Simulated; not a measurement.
# The hydrogen on a lattice site H_F in MgF2 (P4_2/mnm) at charge −1, part 2 of 3

Aim: the structure, spin and electronic states of H_F in MgF2 (P4_2/mnm) with charge −1. The model is a cell of 72 host atoms with 1 F taken out and 1 H put in.

Plane-wave PAW DFT, PBEsol and r2SCAN; relaxation and single points of a defect supercell at fixed charge in a uniform background.

So far: Set-up; Relaxation, PBEsol.

**3. Levels and charges at this geometry**

Level of this step: plane-wave PAW DFT, PBEsol; single point of a charged defect supercell on the structure relaxed with PBEsol; PAW set soft_1.

The relaxed structure is kept and the sampling changed to a 2×2×2 shifted mesh. This run also reports how far each state near the gap is spread, and the spin density at the nuclei.

The sampling is now a 2×2×2 shifted mesh.

qm1_M1.point/input.yaml reads:

```yaml
crystal:
  checkpoint: "../qm1_M1.relax.run"
  host: checkpoint
total_charge: -1
basis:
  ecutwfc: 420
  xc_grid: 2
hamiltonian:
  xc: pbesol
  pseudopotentials: { kind: paw, paw: { folder: soft_1 }, xc_functional: pbe }
kpoints:
  mp_grid: { grid: [2, 2, 2], shift: [0.5, 0.5, 0.5] }
magnetization:
  spin_polarized: true
  initial_magnetization: 1
  spin_locking: { lock_magnetization: hard }
scf:
  occupations: { method: fermi_dirac, width: 0.01 }
  max_iter: 60
output:
  forces: true
  eigenvalues: true
  charged_corrections:
    epsilon: [2.03, 2.03, 2.06]
    static_epsilon: [5.73, 5.73, 4.84]
    defect_position: [0.401731, 0.598269, 0.5]
  eigenstates: { localisation: true }
  populations: true
  efg: {}
  band_densities: [{ bands: [v1, v1] }, { bands: [c1, c1] }]
  write_density: true
  write_potential: true
  volumetric_format: npy
  elf: true
checkpoint:
  read: "../qm1_M1.relax.run"
  write: "../qm1_M1.point.run"
  compress: false
  write_wavefunctions: false
  write_every: 100000
```

Command:

```sh
dft run input.yaml --threads 4 --pin off --max-ram 7536MiB --backend cpu --events-out ev --progress --plain --runs-dir out
```

Numbers of over 12 decimals in the logs are rounded to 6 here.

What it wrote:

```text
[...]
crystal.checkpoint: the structure is that of <dir>, a `relax` run, at its step 4: its result, under pbesol at a charge of -1 e; 72 atoms read, 0 with a starting moment; crystal.structure_sha256 for this input is
[...]
Crystal: 72 atoms, lattice volume = 791.292 Å³
Basis set: ecut = 420 eV, 15483 PW (Γ), exchange–correlation on 128×128×128 points (8 copies of the dense FFT grid, shifted against one another)
Bands: 358, of which v1, the nominal top of the filled ones, is band 286 counted from 1 (285 counted from 0)
Symmetry: 1 space group operations
[...]
k-points: 4 of 8 (time reversal used)
[...]
Stability of the state it starts from, as read at its close in the collinear treatment: not read negative (Ritz values of 1 − χ₀K, real part plus size of imaginary part, from 1.0 to 1.2, by its mixing steps under no symmetry); [...]
Starting moments: Σ|m| = 1 μB on 72 of 72 sites; this step starts from the density that it was given
[...]
iter 1 solved again at ethr=1.29e-7 eV; its pass at ethr=3.10e-3 eV (dr2=7.36e-4 eV) is discarded
[...]
SCF iter   7: F=-83634.019743 eV  HF=-83634.019743 eV  |F-HF|=2.30e-9  |Δ(HF+E_count)|=   1.01e-8  Δρ=4.67e-7 (↑3.98e-7 ↓4.67e-7)  dr2=3.51e-9  dr2_m=5.07e-11  M=1.000 μB ∫|m|=1.014 μB  ethr=2.14e-12  ⟨swp⟩=6.5  Hψ=13552  notcnv=0
SCF 1 converged in 7 iterations: F = -83634.019743 eV  dr2 = 3.51e-9
[...]
SCF converged after 7 iterations
[...]
Magnetization: 1.0000 μB (286.0000 up, 285.0000 down)
Absolute magnetization: 1.0154 μB (∫|ρ↑−ρ↓|, with the PAW one-centre terms)
[...]
Per-site moments (μB) at R_I (Å): [(0.00399302, 0.820903), (0.0046387, 0.821128), (0.00243981, 0.820524), [... 69 left out ...]
Free energy (F): -83634.019743 eV
[...]
Internal energy: -83634.019743 eV  (E = F + TS)
E sigma→0 (E₀):  -83634.019743 eV
Fermi energy:    9.623220 (↑ 10.095773, ↓ 6.647309) eV
[...]
--- Forces (eV/Å), atoms counted from 1 ---
  atom   1  Mg     0.00251320    -0.00814484    -0.00709397
  atom   2  Mg     0.00168627    -0.00132542    -0.00086652
  [... 22 atoms left out ...]
  atom  25  Mg    -0.01111229     0.01041217     0.00130795
  [... 1 atom left out ...]
  atom  27  F      0.00102599     0.00074842     0.00263379
  atom  28  H      0.00007523    -0.00074323    -0.00050221
  atom  29  F      0.00164014    -0.01597978    -0.00461068
  [... 3 atoms left out ...]
  atom  33  F      0.01745548    -0.00143899     0.00314977
  [... 1 atom left out ...]
  atom  35  F     -0.00012220    -0.00000760    -0.00186707
  [... 12 atoms left out ...]
  atom  48  F      0.00034475     0.00050581     0.00052800
  [... 13 atoms left out ...]
  atom  62  Mg     0.01556242     0.00152656    -0.00100652
  [... 2 atoms left out ...]
  atom  65  F      0.00058881     0.00324121     0.00806263
  [... 2 atoms left out ...]
  atom  68  Mg    -0.00471039    -0.01582290     0.00209677
  [... 4 atoms left out ...]
  max |Σ_I F_I| component: 1.07e-6 eV/Å
--- PAW observables at the nuclei: V_zz in 10²¹ V/m², potentials from the cell's mean, atoms counted from 1 ---
  [... 48 lines on atoms farther from the defect left out ...]
  atom  25  Mg V_zz =    -0.702722   η = 0.3792   by run symmetry: allowed
            electrostatic potential = -1099.968247 V   contact ρ = 7791.052106 e/Å³   contact ρ_s (e/Å³): all electrons +0.209074, valence +0.209274
  [... 2 lines on atoms farther from the defect left out ...]
  atom  27  F  V_zz =    -4.933713   η = 0.3295   by run symmetry: allowed
[...]
atom  28  H  V_zz =    -0.493360   η = 0.6043   by run symmetry: allowed
[...]
atom  29  F  V_zz =    -4.925300   η = 0.3291   by run symmetry: allowed
[...]
atom  33  F  V_zz =    -4.925942   η = 0.3289   by run symmetry: allowed
[...]
atom  35  F  V_zz =    -4.934573   η = 0.3297   by run symmetry: allowed
[...]
atom  48  F  V_zz =    -5.051154   η = 0.4347   by run symmetry: allowed
[...]
atom  62  Mg V_zz =    +0.787780   η = 0.1782   by run symmetry: allowed
[...]
atom  65  F  V_zz =    -4.993320   η = 0.3474   by run symmetry: allowed
[...]
atom  68  Mg V_zz =    +0.788046   η = 0.1782   by run symmetry: allowed
[...]
F Makov-Payne    = n/a  (the rows are of the electrons' constant alone; dft place-levels tells what screens the charge)
[...]
--- Band table (eV; the first three rows and the last of 8) ---
[...]
[... further k-points left out ...]
--- Löwdin populations: 72 sites ---
  site symbol       q [e]    m [muB]
     0     Mg      8.3791     0.0347
     1     Mg      8.3842     0.0400
  [... 22 atoms left out ...]
    24     Mg      8.3986     0.0160
  [... 1 atom left out ...]
    26      F      7.7810     0.0036
    27      H      1.6743     0.0112
    28      F      7.7810     0.0036
  [... 3 atoms left out ...]
    32      F      7.7810     0.0036
  [... 1 atom left out ...]
    34      F      7.7810     0.0036
  [... 12 atoms left out ...]
    47      F      7.7815     0.0031
  [... 13 atoms left out ...]
    61     Mg      8.3960     0.0152
  [... 2 atoms left out ...]
    64      F      7.7815     0.0036
  [... 2 atoms left out ...]
    67     Mg      8.3960     0.0152
  [... 4 atoms left out ...]
  spilling = 0.004392 (of n_electrons = 571.000000)
--- Band densities, each state counted as filled ---
  window                                       electrons  max residual (eV)  cut levels
  bands: [v1, v1]                    1.000000 + 1.000000             1.8e-4           0
  bands: [c1, c1]                    1.000000 + 1.000000             2.6e-4           0
```

It took 5.5 min on 4 threads of Arm Neoverse N1, shared host; peak memory 5.3 GiB; 22 min of CPU time.

In the SCF lines HF is the Harris–Foulkes energy and dr2 the Hartree energy of the density residual, in eV; the loop may stop once dr2 is under the threshold and the program's other checks hold. Hψ counts applications of the Hamiltonian.

Under PBEsol at a 2×2×2 shifted mesh the largest force component on this structure is 0.02 eV/Å.

From eigenstates.tsv, first k-point; energies on the run's zero. The participation number counts the atoms that a state is spread over, of 72; bands count from 0.

| spin | band | energy (eV) | occupation | participation | largest share on | share |
| --- | --- | --- | --- | --- | --- | --- |
| down | 279 | 1.737 | 1.00 | 34.3 | F30 | 0.05 |
| down | 280 | 1.784 | 1.00 | 28.6 | F72 | 0.06 |
| down | 281 | 1.802 | 1.00 | 35.2 | F24 | 0.04 |
| down | 282 | 1.810 | 1.00 | 35.1 | F17 | 0.06 |
| down | 283 | 2.004 | 1.00 | 45.5 | F52 | 0.03 |
| down | 284 | 3.637 | 1.00 | 2.2 | H28 | 0.67 |
| down | 285 | 9.661 | 0.00 | 69.4 | F40 | 0.02 |
| down | 286 | 10.657 | 0.00 | 55.8 | Mg25 | 0.04 |
| down | 287 | 10.705 | 0.00 | 52.2 | H28 | 0.04 |
| down | 288 | 11.079 | 0.00 | 52.2 | F6 | 0.04 |
| down | 289 | 11.617 | 0.00 | 30.4 | H28 | 0.12 |
| up | 280 | 1.776 | 1.00 | 28.7 | F72 | 0.06 |
| up | 281 | 1.794 | 1.00 | 35.3 | F48 | 0.04 |
| up | 282 | 1.801 | 1.00 | 35.2 | F17 | 0.06 |
| up | 283 | 1.997 | 1.00 | 45.6 | F52 | 0.03 |
| up | 284 | 3.609 | 1.00 | 2.2 | H28 | 0.67 |
| up | 285 | 9.591 | 1.00 | 69.2 | F40 | 0.02 |
| up | 286 | 10.597 | 0.00 | 56.4 | Mg25 | 0.04 |
| up | 287 | 10.645 | 0.00 | 52.8 | H28 | 0.04 |
| up | 288 | 11.012 | 0.00 | 52.0 | F6 | 0.04 |
| up | 289 | 11.565 | 0.00 | 32.1 | H28 | 0.11 |
| up | 290 | 11.643 | 0.00 | 55.8 | H28 | 0.06 |

Under PBEsol at the first k-point of a 2×2×2 shifted mesh, the highest filled state is spin up, spread over 69 of 72 atoms, and the lowest empty one, 0.07 eV above it, is spin down, spread over 69 of 72 atoms.

Valence electrons by atom (Löwdin), nearest atoms first, with the excess over far atoms of the same element, which can also hold differences between inequivalent host sites (the log counts sites from 0):

| atom | distance from the centre (Å) | electrons | excess |
| --- | --- | --- | --- |
| H28 | 0.01 | 1.674 | - |
| Mg25 | 1.96 | 8.399 | 0.018 |
| Mg68 | 1.98 | 8.396 | 0.016 |
| Mg62 | 1.99 | 8.396 | 0.016 |
| F48 | 2.57 | 7.782 | 0.001 |
| F33 | 2.80 | 7.781 | 0.001 |
| F27 | 2.80 | 7.781 | 0.001 |
| F35 | 2.80 | 7.781 | 0.001 |

The atoms' spheres hold 0.21 of the 1 μB, none over 0.01 μB.

Isotropic hyperfine couplings from the contact spin densities (Fermi contact term with core polarisation, no dipolar part), the largest:

| atom | isotope | distance from the centre (Å) | contact spin density (e/Å³) | A (MHz) |
| --- | --- | --- | --- | --- |
| F40 | 19F | 7.24 | 0.590 | 368.0 |
| F52 | 19F | 7.23 | 0.590 | 367.8 |
| F5 | 19F | 6.61 | 0.574 | 358.0 |
| F57 | 19F | 6.60 | 0.574 | 357.8 |
| F39 | 19F | 6.60 | 0.573 | 357.0 |
| F41 | 19F | 6.60 | 0.572 | 356.8 |
| F46 | 19F | 6.56 | 0.550 | 342.7 |
| F24 | 19F | 5.02 | 0.545 | 340.1 |
| F36 | 19F | 5.01 | 0.545 | 339.8 |
| F58 | 19F | 5.56 | 0.524 | 326.4 |

Spin density in the ab plane at fractional z = 0.500, through the centre, with atoms of Mg and F and H within 0.45 Å of it.

Values in units of 1e-3 e/Å³, 13 rows by 16 columns, each cell a mean:
```
0.5 3.3 0.8 0.9 1.6 1.4 1.3 1.3 0.4 3.2 1.5 0.9 1.9 1.8 1.8 1.6
0.3 4.9 1.0 0.8 1.7 1.6 1.5 1.1 0.2 2.8 2.2 0.9 2.2 2.4 2.2 1.6
1.0 0.6 0.8 0.8 0.9 1.1 1.1 0.8 0.6 0.4 0.7 0.9 1.2 2.1 2.3 1.8
1.4 1.7 1.6 0.8 0.5 0.7 0.8 0.5 0.6 1.0 1.4 1.1 1.0 1.2 1.2 1.1
1.0 1.6 1.5 1.1 0.7 1.7 5.0 2.1 0.5 0.8 1.3 1.6 1.2 0.4 3.2 0.5
1.0 1.5 1.2 0.9 0.6 1.7 7.5 3.3 0.8 0.7 1.1 1.4 1.1 0.3 4.8 0.9
0.8 0.4 0.3 0.6 0.6 0.5 0.9 0.9 0.4 0.1 0.4 1.0 1.3 1.0 0.7 0.9
0.4 6.8 0.7 0.5 1.1 0.9 0.8 0.6 0.1 3.9 3.6 0.6 1.8 2.0 1.9 1.4
0.5 1.6 0.5 0.8 1.2 1.5 1.3 1.0 0.4 1.6 0.9 0.8 1.7 2.3 2.2 1.6
1.5 1.5 1.7 1.0 1.1 1.3 1.5 1.3 1.2 1.3 1.4 1.1 1.3 1.8 2.1 1.8
1.5 2.2 2.4 1.7 1.1 0.6 0.4 0.5 1.3 1.9 2.3 1.8 1.3 0.8 0.5 0.6
1.2 2.2 2.2 2.3 1.4 0.8 6.4 1.5 1.0 1.9 2.1 2.3 1.6 0.6 7.7 1.4
1.3 1.4 1.4 1.6 1.3 0.4 0.8 0.5 1.1 1.1 1.2 1.7 1.5 0.5 1.1 0.5
```
Columns run along a (9.3 Å), rows up along b (9.3 Å). Atoms in or near the plane, at fractional coordinates: Mg at (0.25, 0.25), F at (0.40, 0.10), F at (0.10, 0.40), Mg at (0.25, 0.75), H at (0.40, 0.60), F at (0.10, 0.90), Mg at (0.75, 0.25), F at (0.90, 0.10), F at (0.60, 0.40), Mg at (0.75, 0.75), F at (0.90, 0.60), F at (0.60, 0.90).

Valence density in the ab plane at fractional z = 0.500, through the centre, with atoms of Mg and F and H within 0.45 Å of it. It is the smooth field of the valence electrons, not physical close to the nuclei.

Values in e/Å³, 13 rows by 16 columns, each cell a mean:
```
 1  4  2  0  0  0  0  0  1  4  2  0  0  0  0  0
 1  8  4  0  0  0  0  0  1  7  4  0  0  0  0  0
 0  0  0  3  7  0  0  0  0  0  0  4  7  0  0  0
 0  0  0  7 13  1  0  0  0  0  0  7 12  1  0  0
 0  0  0  0  0  0  1  0  0  0  0  0  0  1  5  2
 0  0  0  0  0  0  1  0  0  0  0  0  0  2  7  3
 0  1  1  0  0  0  0  0  0  1  1  0  0  0  0  0
 1  9  4  0  0  0  0  0  1  9  4  0  0  0  0  0
 0  3  1  1  1  0  0  0  0  2  1  1  1  0  0  0
 0  0  0  9 15  1  0  0  0  0  0  9 15  1  0  0
 0  0  0  2  3  1  1  1  0  0  0  2  3  1  1  1
 0  0  0  0  0  2 10  3  0  0  0  0  0  2 10  3
 0  0  0  0  0  1  2  1  0  0  0  0  0  1  2  1
```
Columns run along a (9.3 Å), rows up along b (9.3 Å). Atoms in or near the plane, at fractional coordinates: Mg at (0.25, 0.25), F at (0.40, 0.10), F at (0.10, 0.40), Mg at (0.25, 0.75), H at (0.40, 0.60), F at (0.10, 0.90), Mg at (0.75, 0.25), F at (0.90, 0.10), F at (0.60, 0.40), Mg at (0.75, 0.75), F at (0.90, 0.60), F at (0.60, 0.90).

ELF of down spins in the ab plane at fractional z = 0.500, through the centre, with atoms of Mg and F and H within 0.45 Å of it. It is the smooth field of the valence electrons, not physical close to the nuclei.

Ten even steps from '_' (0.10 × 1e-1) to '@' (9.99 × 1e-1), each cell a mean:
```
::**####**--______......__::**####**--______......__
**##**####++..__________..++##**####++..__________..
**##****%%++____________..**##****##++____________..
++######**::____________..==######**..______________
::==**++....::::..________..==++++....::::..________
____..____::..::::____________..____::..::::________
__________::::::::__--==::__________::::::....----..
..__________::....++@@@@%%::__________......++####++
--____________..**@@@@@@@@++____________..**########
==____________--@@@@@@@@@@**..__________::####++**##
::____________--%%@@@@@@%%--____________::**######**
__::====::______==%%@@##--..::====::______--++**++--
::**####**--______..::::..--**####**--______......__
**##**####++____________..++##**####++____________..
**##****##++____________::**##****##==____________..
++######**..____________..++######**..______________
::==++++....::::..________..==++==....::::__________
____..____--..::::____________..____::..::::________
__________::::::....--::..__________::::::....::::..
..__________......++####++..__________......++####++
--____________..++%%######--____________..**########
==____________::####++**##==____________::####++**##
::____________::**######**::____________::**########
__..----::______--******::__..====::______--++****--
```
Columns run along a (9.3 Å), rows up along b (9.3 Å). Atoms in or near the plane, at fractional coordinates: Mg at (0.25, 0.25), F at (0.40, 0.10), F at (0.10, 0.40), Mg at (0.25, 0.75), H at (0.40, 0.60), F at (0.10, 0.90), Mg at (0.75, 0.25), F at (0.90, 0.10), F at (0.60, 0.40), Mg at (0.75, 0.75), F at (0.90, 0.60), F at (0.60, 0.90).

(Continued in part 3 of 3.)

[Logs are printed without paths, hosts, clocks, repeated set-up lines and the standing remarks that a program may print on its own settings, such as how far it seeks lower states.]

[Hosts, paths, dates, database ids (printed as entryN), source tags and the programs' standing remarks are cut or masked in the printed files.]

[A defect's name tells the site on which it was built; relaxed atoms can leave that site.]

[For some hosts the program warned that the k-mesh of the response run may be too coarse for force constants and the static dielectric constant; such warnings are not shown here.]
